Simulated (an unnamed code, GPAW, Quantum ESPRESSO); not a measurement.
# Angle-resolved view of monolayer CdCl2, part 7 of 7

Aim: the bands that angle-resolved photoemission would see on monolayer CdCl2, and the vacuum level. Spin–orbit coupling is left out of the bands unless a step names it.

unnamed code, Quantum ESPRESSO 7.5 and GPAW 26.7.0; DFT, LDA, plane-wave PAW, default files, scalar-relativistic (the session's first sound run).

So far. Step 4 (Layer-resolved bands, DOS and potential): The largest force component on a free atom is 0.068 eV/Å. The relaxation held a dispersion term that this run leaves out, so the two needn't agree; the term doesn't enter the levels.

**9. GPAW, plane waves**

This step: DFT, LDA, PAW datasets of GPAW, plane waves, scalar-relativistic (GPAW 26.7.0).

GPAW, with its own PAW datasets and plane waves, is a further check on the main run's cell.

File run.py:

```python
import json
import numpy as np
from ase import Atoms
from ase.parallel import paropen
from gpaw import GPAW, PW, FermiDirac, Mixer, MixerDif, setup_paths

atoms = Atoms(['Cl', 'Cd', 'Cl'],
              cell=[[3.749415, -0.0, -0.0], [-0.0, 3.749415, 0.0], [-0.0, 0.0, 17.874857]],
              scaled_positions=[[0.5, 0.0, 0.585962], [0.5, 0.5, 0.5], [-0.0, 0.5, 0.414038]],
              pbc=(True, True, True))
params = dict(mode=PW(420),
              xc='LDA',
              kpts={'size': (8, 8, 1), 'gamma': True},
              occupations=FermiDirac(0.02),
              nbands=-8,
              maxiter=200,
              txt='gs.txt',
              mixer=Mixer(0.05, 8, 80))
atoms.calc = calc = GPAW(**params)
atoms.get_potential_energy()
ef = calc.get_fermi_level()
nk, ns = len(calc.get_ibz_k_points()), calc.get_number_of_spins()
out = dict(free=atoms.get_potential_energy(force_consistent=True), ef=ef, nel=calc.get_number_of_electrons(), cell=atoms.cell[:], frac=atoms.get_scaled_positions(wrap=False),
           eig=[[calc.get_eigenvalues(k, s) for k in range(nk)] for s in range(ns)], forces=atoms.get_forces(apply_constraint=False))
out['v'] = calc.get_electrostatic_potential().mean(axis=(0, 1))
out['site_potential'] = calc.get_atomic_electrostatic_potentials()
dos = calc.dos(shift_fermi_level=False)
e = ef + np.arange(-30, 12, 0.05)
out['e'], out['dos'] = e - ef, dos.raw_dos(e, width=0.12)
kpts = [[0.5, 0.5, 0.0], [0.475, 0.475, 0.0], [0.45, 0.45, 0.0], [0.425, 0.425, 0.0], ..., [0.5, 0.464286, 0.0]]  # list cut here
bands = calc.fixed_density(kpts=kpts, symmetry='off', txt='bands.txt', convergence={'bands': -2})
out['band_e'] = [[bands.get_eigenvalues(k, s) for k in range(len(kpts))] for s in range(ns)]
bands.write('bands.gpw', mode='all')
with paropen('out.json', 'w') as f:
    json.dump(out, f, default=lambda a: a.tolist())
```

Started as:

```
$ OMP_NUM_THREADS=1 mpirun -n 4 gpaw python run.py > run.log
```

Numbers of over 12 decimals in the logs are rounded to 6 here.

The program printed:

```text
__  _  _
 | _ |_)|_||  |
 |__||  | ||/\| - 26.7.0

units:  Angstrom and eV
cores:  4
OpenMP: True

Versions:

Paths:

Git-hashes:

OMP_NUM_THREADS: 1

Environment variables:
  GPAW_CPUPY:          False
  GPAW_DEBUG:          False
  GPAW_MPI_BACKEND:    cgpaw
  GPAW_MPI_OPTIONS:    None
  GPAW_NO_C_EXTENSION: False
  GPAW_NO_GPU_MPI:     False
  GPAW_TRACE:          False
  GPAW_USE_GPUS:       False

Input parameters:
  mode=PW(ecut=420.0),
  kpts=MonkhorstPack(size=(8, 8, 1), gamma=True),
  maxiter=200,
  mixer=Pulay(name='pulay', nmaxold=8, beta=0.05, weight=80, sigma=0.015, g_ss=None),
  nbands=-8,
  occupations=Occupations(name='fermi-dirac', width=0.02, fixmagmom=False),
  xc=XC(name='LDA')

Diagonalizing LCAO Hamiltonian
Converting LCAO to pw mode
   .--------.
  /|        |
 * |        |
 | |        |
 | |        |
 | |        |
 | |        |
 | |        |
 | |        |
 | |        |
 | |        |
 | | Cl     |
 | |   Cd   |
 | |        |
 |Cl        |
 | |        |
 | |        |
 | |        |
 | |        |
 | |        |
 | |        |
 | |        |
 | .--------.
 |/        /
 *--------*

Atoms  # Å, Bohr magnetons
|   | symbol |        x |        y |         z |    initial magnetic moments |
|---|--------|----------|----------|-----------|-----------------------------|
| 0 |     Cl | 1.874707 | 0.000000 | 10.473987 | ( 0.0000,  0.0000,  0.0000) |
| 1 |     Cd | 1.874707 | 1.874707 |  8.937428 | ( 0.0000,  0.0000,  0.0000) |
| 2 |     Cl | 0.000000 | 1.874707 |  7.400870 | ( 0.0000,  0.0000,  0.0000) |

Unit cell  # Å
| periodic |         x |         y |         z |   lengths |    angles |
|----------|-----------|-----------|-----------|-----------|-----------|
|      yes |  3.749415 | -0.000000 | -0.000000 |  3.749415 | 90.000000 |
|      yes | -0.000000 |  3.749415 |  0.000000 |  3.749415 | 90.000000 |
|      yes | -0.000000 |  0.000000 | 17.874857 | 17.874857 | 90.000000 |

Number of symmetries: 8
Symmetry operations  # r_c * U_cc + t_c -> r_c
|   | kind |            matrix            |
|---|------|------------------------------|
| 0 |  E   |  1, 0, 0,  0, 1, 0,  0, 0, 1 |
| 1 |  σ   |  1, 0, 0,  0,-1, 0,  0, 0, 1 |
| 2 |  C2  |  0, 1, 0,  1, 0, 0,  0, 0,-1 |
| 3 |  S4  |  0, 1, 0, -1, 0, 0,  0, 0,-1 |
| 4 |  S4  |  0,-1, 0,  1, 0, 0,  0, 0,-1 |
| 5 |  C2  |  0,-1, 0, -1, 0, 0,  0, 0,-1 |
| 6 |  σ   | -1, 0, 0,  0, 1, 0,  0, 0, 1 |
| 7 |  C2  | -1, 0, 0,  0,-1, 0,  0, 0, 1 |

BZ-sampling:
  Number of BZ points: 64
  Number of IBZ points: 15

  Monkhorst-Pack size: [8, 8, 1]
  Monkhorst-Pack shift: [0.0625, 0.0625, 0.0]

K-points  # in reciprocal-cell coordinates
|     |                                coordinates |     weight |
|-----|--------------------------------------------|------------|
|   0 | (  0.00000000,   0.00000000,   0.00000000) | 0.01562500 |
|   1 | (  0.12500000,   0.00000000,   0.00000000) | 0.06250000 |
|   2 | (  0.12500000,   0.12500000,   0.00000000) | 0.06250000 |
|   3 | (  0.25000000,   0.00000000,   0.00000000) | 0.06250000 |
|   4 | (  0.25000000,   0.12500000,   0.00000000) | 0.12500000 |
|   5 | (  0.25000000,   0.25000000,   0.00000000) | 0.06250000 |
|   6 | (  0.37500000,   0.00000000,   0.00000000) | 0.06250000 |
|   7 | (  0.37500000,   0.12500000,   0.00000000) | 0.12500000 |
|   8 | (  0.37500000,   0.25000000,   0.00000000) | 0.12500000 |
|   9 | (  0.37500000,   0.37500000,   0.00000000) | 0.06250000 |
| ... |                                            |            |
|  14 | (  0.50000000,   0.50000000,   0.00000000) | 0.01562500 |

Plane wave coefficients: 4948
Cutoff: 420.0 eV

Spin-components: 1 (collinear spins)
Bands:           21
Projectors:      16
Spin-degeneracy: 2
Datatype:        complex128

  Storage: CPU
  Wave functions: 24_529_680 bytes (6_132_420 per core)
  Projectors: 26_865_840 bytes (6_716_460 per core)

Parallelization:
  kpt:    4
  domain: 1
  band:   1

Density:
  Valence electrons: 26.0
  Components: 1
  Grid points: [18 18 90]
  Charge: 0.0  # |e|

Potential:
  Grid points: [18 18 90]

species:
  Cl:
    name:    Chlorine
    Z:       17.0
    valence: 7
    core:    10
    charge:  0.0  # [|e|]
    file:    Cl.LDA.gz
    compensation charges:
      type: gauss
      rc: 0.25  # [Å]
      lmax: 2
    cutoffs:
      filter: 1.40  # [Å]
      core: 1.49  # [Å]
    projectors
    | kind |    occ | energy [eV] | rcut [Å] |
    |------|--------|-------------|----------|
    |   3s |  2.000 |     -20.688 |    0.794 |
    |   3p |  5.000 |      -8.701 |    0.794 |
    |    s |        |       6.523 |    0.794 |
    |    p |        |      18.511 |    0.794 |
    |    d |        |       0.000 |    0.794 |

    Using partial waves for Cl as LCAO basis

  Cd:
    name:    Cadmium
    Z:       48.0
    valence: 12
    core:    36
    charge:  0.0  # [|e|]
    file:    Cd.LDA.gz
    compensation charges:
      type: gauss
      rc: 0.38  # [Å]
      lmax: 2
    cutoffs:
      filter: 2.12  # [Å]
      core: 2.62  # [Å]
    projectors
    | kind |    occ | energy [eV] | rcut [Å] |
    |------|--------|-------------|----------|
    |   5s |  2.000 |      -5.950 |    1.191 |
    |   5p |  0.000 |      -1.328 |    1.228 |
    |   4d | 10.000 |     -11.904 |    1.164 |
    |    s |        |      21.261 |    1.191 |
    |    p |        |      25.883 |    1.228 |
    |    d |        |      15.307 |    1.164 |

    Using partial waves for Cd as LCAO basis

Reference energy: -177074.225918  # eV

eigensolver:
  PPCG
  Converge bands: occupied
  niter=2

density mixing:
  Pulay-Mixer
  Linear mixing parameters: 0.05
  Old densities: 8
  Fourier metric: weight=80, sigma=0.015

occupation numbers:
  Fermi-Dirac:
    width: 0.0200  # eV

poisson solver:
  ecut: 3360.0  # eV

xc functional:
  name: None

convergence criteria:
- Maximum [total energy] change in last 3 cyles: 0.0005 eV / valence electron
- Maximum integral of absolute [dens]ity change: 0.0001 electrons / valence electron
- Maximum integral of absolute [eigenst]ate change: 4e-08 eV^2 / valence electron
maximum number of iterations: 200

SCF iterations
|iter     |      energy | eigst |  dens |
|---------|-------------|-------|-------|
|iter:   1|   -9.501214 | -0.43 |       |
|iter:   2|   -9.372101 | -1.72 | -1.22 |
|iter:   3|   -8.918788 | -1.45 | -1.27 |
|iter:   4|   -8.905847 | -2.68 | -1.53 |
|iter:   5|   -8.871048 | -2.35 | -1.57 |
|iter:   6|   -8.874584 | -3.61 | -2.21 |
|iter:   7|   -8.866077c| -3.08 | -2.16 |
|iter:   8|   -8.865783c| -4.16 | -2.64 |
|iter:   9|   -8.865710c| -4.88 | -2.84 |
|iter:  10|   -8.865693c| -5.96 | -3.27 |
|iter:  11|   -8.865688c| -5.94 | -3.51 |
|iter:  12|   -8.865684c| -6.46 | -3.84 |
|iter:  13|   -8.865684c| -7.71c| -4.28c|

Converged in 13 steps
Energy contributions relative to reference atoms: (reference = -177074.225918)

Energy contributions:
  Kinetic:          23.596002
  Coulomb:         -21.384579
  Zero:              0.077201
  External:          0.000000
  Xc:              -11.154309
  Entropy:          -0.000000
  Spinorbit:         0.000000
  ----------------------------
  Free energy:      -8.865684
  Extrapolated:     -8.865684

dipole moment: (-14.047221, -14.047221, -0.000021)  # |e|*Ang

Fermi level: -3.152
Eigenvalues  # (at kpt = [0.000, 0.000, 0.000])
| band index |      eig [eV] | occ [0-2] |
|------------|---------------|-----------|
|          0 |       -18.805 |     2.000 |
|        ... |               |           |
|          5 |       -11.642 |     2.000 |
|          6 |       -11.324 |     2.000 |
|          7 |        -8.111 |     2.000 |
|          8 |        -6.226 |     2.000 |
|          9 |        -6.226 |     2.000 |
|         10 |        -5.875 |     2.000 |
|         11 |        -5.220 |     2.000 |
|         12 |        -5.220 |     2.000 |
|         13 |        -1.654 |     0.000 |
|         14 |         0.636 |     0.000 |
|         15 |         2.401 |     0.000 |
|         16 |         2.560 |     0.000 |
|         17 |         3.322 |     0.000 |
|         18 |         3.857 |     0.000 |
|         19 |         4.459 |     0.000 |
|         20 |         4.732 |     0.000 |

Gap: 3.566 eV
Transition (v -> c):
  (s=0, k=0, n=12, [0.00, 0.00, 0.00]) -> (s=0, k=0, n=13, [0.00, 0.00, 0.00])
No difference between direct/indirect transitions

Forces  # eV/Ang
|       x |       y |        z |
|---------|---------|----------|
| 0.00000 | 0.00000 |  0.05320 |  # Cl   0
| 0.00000 | 0.00000 |  0.00000 |  # Cd   1
| 0.00000 | 0.00000 | -0.05320 |  # Cl   2

```

This step gave:

```yaml
free_energy: -8.866 eV
fermi_energy: -3.152 eV
gap_on_the_k_mesh: 3.566 eV
upper_vacuum_level_less_the_lowest_empty_level_kohn_sham_affinity: 4.377 eV
```

A(k,E), total over k along the path and E. Zero: valence-band maximum.

Ten even steps from '0' (0.01 eV⁻¹) to '9' (4.29 eV⁻¹), each cell a mean:
```
873100000132123100000000001378
112332000001210000000000233211
000001310000000000122333100000
000000013000000023210000000000
000000000231012310000000000000
000000000002321000000000000000
000000000000000000000000000000
000000000000000000000000000000
000000000000000000000000000000
000000000000000000000000000000
000000000000000000000000000000
000000000256664333333310000000
000124678753345655555555421000
777776544678887566667788789977
877654565310002320000001333578
333333210000000013333333345433
000000001122222100001100000000
222333332211111233200000001222
111000000000000000133333332111
000000000000000000000000000000
000000000000000000000000000000
000000000000000000000000000000
```
Columns: k along the path (Å⁻¹) from 0 to 2.86; rows upwards: E (eV) from -5.63 to 6.42.

Peaks of A(k,E) at the labelled points: for each region the eleven nearest the zero at most, each over 6 % of that point's highest, and the highest may be left out; weight and spread sum the levels within three half widths or 0.3 eV, so near peaks share levels. Peaks of the spectral function, the first 40 of 55 rows:

```
point  weight on  E (eV)  A (1/eV)  weight near the peak  rms spread of levels (eV)
    M      total   -3.47     4.004                     1                          0
    M      total   -2.25     4.111                     1                          0
    M      total   -1.39     8.936                     4                      0.108
    M      total   -1.19     8.332                     4                      0.108
    M      total    5.99     4.326                     1                          0
    M      total    6.37     8.102                     2                          0
    M        top   -3.47       1.1                 0.274                          0
    M        top   -2.25     1.638                 0.401                          0
    M        top   -1.39     2.618                 1.371                      0.107
    M        top   -1.19     3.276                 1.371                      0.107
    M        top    5.99     0.982                 0.224                          0
    M        top    6.37     2.081                 0.515                          0
    M     middle   -3.47     1.166                 0.293                          0
    M     middle   -2.25     0.234                 0.053                          0
    M     middle   -1.41     1.979                 0.594                      0.079
    M     middle    5.99     1.797                 0.426                          0
    M     middle    6.37      2.41                 0.589                          0
    Γ      total   -2.89     4.005                     1                          0
    Γ      total   -1.01     8.165                     2                          0
    Γ      total   -0.65     4.486                     1                          0
    Γ      total    0.01      7.99                     2                          0
    Γ      total    3.57     3.991                     1                          0
    Γ      total    5.85     3.963                     1                          0
    Γ        top   -2.89     1.092                 0.272                          0
    Γ        top   -1.01     3.115                 0.766                          0
    Γ        top   -0.65     1.487                 0.324                          0
    Γ        top    0.01     3.403                 0.854                          0
    Γ        top    3.57     0.993                 0.248                          0
    Γ        top    5.85     1.361                 0.344                          0
    Γ     middle   -2.89     1.085                 0.272                          0
    Γ     middle   -1.01     0.736                 0.179                          0
    Γ     middle   -0.65     0.547                 0.127                          0
    Γ     middle    0.01     0.306                 0.074                          0
    Γ     middle    3.57     1.108                 0.278                          0
    Γ     middle    5.85     0.469                 0.118                          0
    X      total   -3.77     3.986                     1                          0
    X      total   -2.31     4.016                     1                          0
    X      total   -1.03     4.682                     2                        0.1
    X      total   -0.83     4.805                     2                        0.1
    X      total   -0.53     4.469                     1                          0
```

From the valence-band maximum. The planar mean, electrostatic potential by z:

```
z (Å)  planar mean, electrostatic potential (eV)
  0.0                                       7.94
  0.5                                       7.94
  1.0                                       7.94
  1.5                                       7.94
  2.0                                       7.94
  2.5                                       7.94
  3.0                                       7.94
  3.5                                       7.94
  4.0                                       7.94
  4.5                                       7.94
  5.0                                       7.93
  5.5                                       7.89
  6.0                                       7.66
  6.5                                       6.39
  7.0                                      0.164
  7.5                                      -6.91
  8.0                                      0.603
  8.5                                      -2.80
  9.0                                      -7.82
  9.5                                     -0.950
 10.0                                     -0.526
 10.5                                      -7.30
 11.0                                       2.60
 11.5                                       6.93
 12.0                                       7.76
 12.5                                       7.91
 13.0                                       7.94
 13.5                                       7.94
 14.0                                       7.94
 14.5                                       7.94
 15.0                                       7.94
 15.5                                       7.94
 16.0                                       7.94
 16.5                                       7.94
 17.0                                       7.94
 17.5                                       7.94
```

The DOS has structure finer than the step of the table below, so its rows give means over 0.5 eV, whole bins alone (the curve runs from -14.8 to 7.97 eV). Peaks (eV: height): -13.23: 12.3, -6.63: 13.6, -6.23: 15.3, -0.83: 8.76, -0.23: 4.75, 6.97: 3.68, 7.47: 4.71.

Table of DOS by E, zero at the valence-band maximum; means over each step:

E (eV), DOS (states/eV/cell) and a bar:
```
    -14.5        0.0 
    -14.0        0.0 
    -13.5        5.1 #############
    -13.0        2.9 #######
    -12.5        0.0 
    -12.0        0.0 
    -11.5        0.0 
    -11.0        0.0 
    -10.5        0.0 
    -10.0        0.0 
     -9.5        0.0 
     -9.0        0.0 
     -8.5        0.0 
     -8.0        0.0 
     -7.5        0.0 
     -7.0        0.9 ##
     -6.5       12.0 ##############################
     -6.0        7.2 ##################
     -5.5        0.0 
     -5.0        0.0 
     -4.5        0.0 
     -4.0        0.2 
     -3.5        2.3 ######
     -3.0        1.5 ####
     -2.5        0.5 #
     -2.0        2.9 #######
     -1.5        2.7 #######
     -1.0        7.3 ##################
     -0.5        4.6 ############
      0.0        2.1 #####
      0.5        0.0 
      1.0        0.0 
      1.5        0.0 
      2.0        0.0 
      2.5        0.0 
      3.0        0.0 
      3.5        0.1 
      4.0        0.5 #
      4.5        0.7 ##
      5.0        1.3 ###
      5.5        0.9 ##
      6.0        0.7 ##
      6.5        1.3 ###
      7.0        2.4 ######
      7.5        2.7 #######
```

Levels are drawn here with a half width of 0.08 eV, so heights of A(k,E) don't compare between steps with other widths.

**10. The programs side by side**

Each program ran the same cell and functional with its own potentials and basis. Levels are from each run's zero of energy.

```
                             quantity  unnamed    QE   GPAW
ionisation potential, upper face (eV)    7.95   7.94   7.94
                      level at M (eV)   -2.24  -2.26  -2.25
                      level at M (eV)   -1.39  -1.41  -1.40
                      level at M (eV)   -1.21  -1.22  -1.21
                      level at M (eV)   -1.15  -1.17  -1.17
                      level at Γ (eV)   -2.88  -2.90  -2.89
                      level at Γ (eV)   -0.99  -1.01  -1.01
                      level at Γ (eV)   -0.65  -0.66  -0.66
                      level at Γ (eV)    0.00   0.00   0.00
                      level at X (eV)   -1.03  -1.04  -1.04
                      level at X (eV)   -0.83  -0.84  -0.84
                      level at X (eV)   -0.53  -0.53  -0.53
                      level at X (eV)   -0.08  -0.10  -0.09
```

**11. Outcome**

| Property | Result |
| --- | --- |
| ionisation potential | 7.95 eV |
| electron affinity (Kohn–Sham) | 4.37 eV |

In words: The valence top of monolayer CdCl2 lies 7.95 eV below the vacuum and the lowest empty level 4.37 eV. The gap on the path is direct at Γ. The scalar-relativistic gap is 0.87 eV wider than in the crystal as given, the usual direction, since the bands that disperse along the stacking narrow in few sheets; relaxation of the sheet may add to it. At 21.2 eV the valence spectrum has its highest listed peaks within 10.8 eV at 0.2 eV (Cl 3p), 0.8 eV (Cl 3p), 2.1 eV (Cl 3p), 3.4 eV (Cl 3p) and 6.6 eV (Cd 4d). At 1486.7 eV the valence spectrum has its highest listed peak within 13 eV at 6.3 eV (Cd 4d). The shell named is the one with most of the intensity, cross sections included, not always the one with most states there. In the main run, from 1486.7 eV towards hard X-rays the Cl 3s share grows by 25 points, as its cross section falls more slowly with photon energy than those of the shells it gains on. The plane-wave programs agree on the ionisation potential, upper face to 0.01 eV. Over the 12 levels in this table, those of QE differ from the unnamed code's by 0.011 eV on average and 0.020 eV at most, matching each to the nearest level within 0.3 eV. Over the 12 levels in this table, those of GPAW differ from the unnamed code's by 0.008 eV on average and 0.016 eV at most, matching each to the nearest level within 0.3 eV. The structure comes from a computed Materials Project entry, not from a measurement. Semilocal functionals put filled localised shells such as Cd 4d too near the top of the filled states. Spin–orbit coupling is left out, which matters for the heavy atoms here. The affinity uses the Kohn–Sham gap, which is too small, so the true affinity is lower and the true ionisation potential usually higher.

[Logs are printed without paths, hosts, clocks, repeated set-up lines and the standing remarks that a program may print on its own settings, such as how far it seeks lower states.]

[Hosts, paths, dates, database ids (printed as entryN), source tags and the programs' standing remarks are cut or masked in the printed files.]

[Maps of the electrostatic potential energy from the unnamed code leave out the sawtooth potential of an applied field or a dipole correction, so their vacuum need not be flat; work functions include it.]
